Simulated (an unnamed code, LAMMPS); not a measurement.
# Charge trapping in glassy 60SiO2-40Na2O (mol %) (195 atoms): runs compared

Aim: add and remove one electron in glassy 60SiO2-40Na2O (mol %) (195 atoms), with atoms held and relaxed, and read trapping energy and localisation.

Computed with the unnamed code: Kohn-Sham DFT, LDA, PAW (set soft_2), plane waves.

## (1) The cell as built

The cell holds 195 atoms: 39 Si, 52 Na and 104 O. Cell: a = 13.544 Å, b = 13.544 Å, c = 13.544 Å, α = 90.0°, β = 90.0°, γ = 90.0°. 195 atoms (39 Si, 52 Na, 104 O) placed at random at 2.64 g/cm³, melted at 4000 K for 10 ps at fixed volume with the Morse and Coulomb pair potential with partial charges (Pedone, Malavasi, Menziani, Cormack and Segre, J. Phys. Chem. B 110, 11780 (2006)). Quenched from 4000 K to 300 K at 20 K/ps and fixed volume, held 5 ps.

What the set-up can't give: The quench rate of 20 K/ps far exceeds what a furnace or splat quench reaches, so expect more defects and frozen-in strain than in a real sample. The starting topology of bonds comes from the classical model, and needn't be the one that DFT or experiment would give. Sampling is at Γ alone, for a cell whose shortest periodic width is 14 Å.

## (2) The reference run

The reference is a single point at the end of the relaxation.

The charged cells start from the geometry of this run, on a uniform background, with spin and a narrow Fermi–Dirac smearing.

Its input, with most atom lines left out:

```yaml
crystal:
  lattice:
    - [13.5442, 0.0, 0.0]
    - [0.0, 13.5442, 0.0]
    - [0.0, 0.0, 13.5442]
  atoms:
    - { symbol: Si, position: [0.5997, 0.74814, 0.15511] }
    - { symbol: Si, position: [0.66832, 0.22661, 0.52356] }
    - { symbol: Si, position: [0.38848, 0.25839, 0.32993] }
    - { symbol: Si, position: [0.88041, 0.12701, 0.56305] }
    - { symbol: Si, position: [0.26893, 0.01471, 0.76323] }
    - { symbol: Si, position: [0.74451, 0.75026, 0.67266] }
    - { symbol: Si, position: [0.96496, 0.93475, 0.93796] }
    [... atom lines 8 to 195 left out ...]
kpoints:
  mp_grid: { grid: [1, 1, 1] }
hamiltonian:
  xc: lda
scf:
  occupations: { method: gaussian, width: 0.025 }
output:
  forces: true
  stress: true
  populations: intrinsic
  dos:
    method: { smearing: { sigma: 0.1 } }
    de: 0.1
    projected: { site_lists: { Na: [Na], O: [O], Si: [Si] } }
  eigenvalues: true
  write_density: true
  write_potential: true
  volumetric_format: npy
  elf: true
```

| Property | Result |
| --- | --- |
| free energy per atom | -810.0351 eV/atom |
| r.m.s. force component | 0.01106 eV/Å |
| pressure | -1.642 GPa |

Filled and empty levels are parted by 2.42 eV (at Γ alone); a local or semilocal functional tends to put such gaps too low. In a disordered cell it changes from sample to sample, and tail or defect levels can set it.

## (3) The runs

Each row is one run, on 4 threads of Intel Xeon Platinum 8375C at 2.90GHz (Ice Lake), shared host. The free energy is the program's total, comparable only between runs with the same functional, potentials and atoms; between charge states it hangs on the program's zero of potential.

```csv
run,atoms,outcome,"ionic steps, all passes",free energy (eV),time,host memory (GiB)
Single point at the start,195,converged,-,-157938.443,33 s,4.3
Relaxation,195,converged,26,-157956.845,11 min,4.3
Single point at the relaxed geometry,195,converged,-,-157956.845,60 s,4.4
"An extra electron, atoms held",195,converged,-,-157949.915,2.9 min,8.2
"An extra electron, atoms relaxed",195,converged,3,-157949.929,5.2 min,8.0
"An extra electron, levels at the relaxed geometry",195,converged,-,-157949.929,3.3 min,8.2
Neutral at the geometry of the electron,195,converged,-,-157956.838,54 s,4.4
"An extra hole, atoms held",195,converged,-,-157960.661,6.3 min,8.2
"An extra hole, atoms relaxed",195,converged,6,-157960.812,14 min,8.0
"An extra hole, levels at the relaxed geometry",195,converged,-,-157960.812,4.9 min,8.0
Neutral at the geometry of the hole,195,converged,-,-157956.602,54 s,4.5
```

In some runs the program notes that starting moments were not kept.

A closer look about O127, which holds the most spin of the extra hole after relaxation: 8 atoms, nearest first, numbered in the order of the input, with positions taken from that point.

```csv
atom,x,y,z,distance (Å),Löwdin charge (e),moment (μB)
O127,0.00,0.00,0.00,0.00,-1.02,0.39
Na61,0.22,0.18,2.19,2.21,0.78,0.00
Na65,0.18,2.24,-0.16,2.25,0.79,0.00
Na51,-0.20,-2.26,0.09,2.27,0.78,0.00
Na48,-2.28,-0.35,0.09,2.30,0.75,0.00
Na81,2.03,-0.22,-1.21,2.37,0.76,0.00
Na64,-0.44,0.37,-2.31,2.38,0.78,0.00
O113,-0.82,-1.78,-2.05,2.84,-0.92,0.07
```

## (4) Energies and spread of the extra charge

Energies are differences within one cell and functional; the shift is the gain plus the neutral cell's energy at the new geometry, that is how much cheaper the vertical process becomes there. The spread is the participation number of the site moments (1/Σw², over the spin inside atomic spheres), with the atom that holds the largest share and the spin that the spheres hold in all.

```csv
carrier,"charged less neutral, atoms held (eV)",gain on relaxing (eV),"neutral cell at that geometry, less the reference (eV)",shift of the vertical energy (eV),"spread, atoms held","spread, relaxed"
electron,6.930,0.014,0.007,0.022,-,-
hole,-3.815,0.151,0.243,0.395,8; O127 32 % of 0.78 μB,4; O127 48 % of 0.82 μB
```

## (5) Findings

The extra electron gains 0.014 eV as the atoms relax: so small a gain shows no trapping at this level. The cell with the electron keeps a moment of only 0.01 μB where one unpaired electron should give 1 μB: the carrier is shared between both spins, which can hide trapping. The extra hole gains 0.15 eV as the atoms relax, and its spin goes from about 8 to 4 atoms: the atoms trap it, with the largest share on O127. Adding the two vertical energies gives 3.11 eV, against a gap of 2.42 eV in the neutral cell. The zero of the potential cancels in this sum; the excess isn't taken apart here: charging of a small cell, filling of bands on a coarse mesh and the attraction to the background can all enter.

**Limits.** Single energies of charged cells hang on the program's zero of potential. In the spin-polarised runs the search for a state of lower energy was switched off. No distortion was seeded, so a trapped state behind a barrier can't be found. Local and local or semilocal functionals favour spread-out charges, so trapping can be missed. The pressure of -1.6 GPa shows the cell to be stretched for this functional. Charged cells carry a uniform background, with no correction for images.

The DFT runs together took 51 min of wall time.

[Logs are printed without paths, hosts, clocks, repeated set-up lines and the standing remarks that a program may print on its own settings, such as how far it seeks lower states.]

[Hosts, paths, dates, database ids (printed as entryN), source tags and the programs' standing remarks are cut or masked in the printed files.]
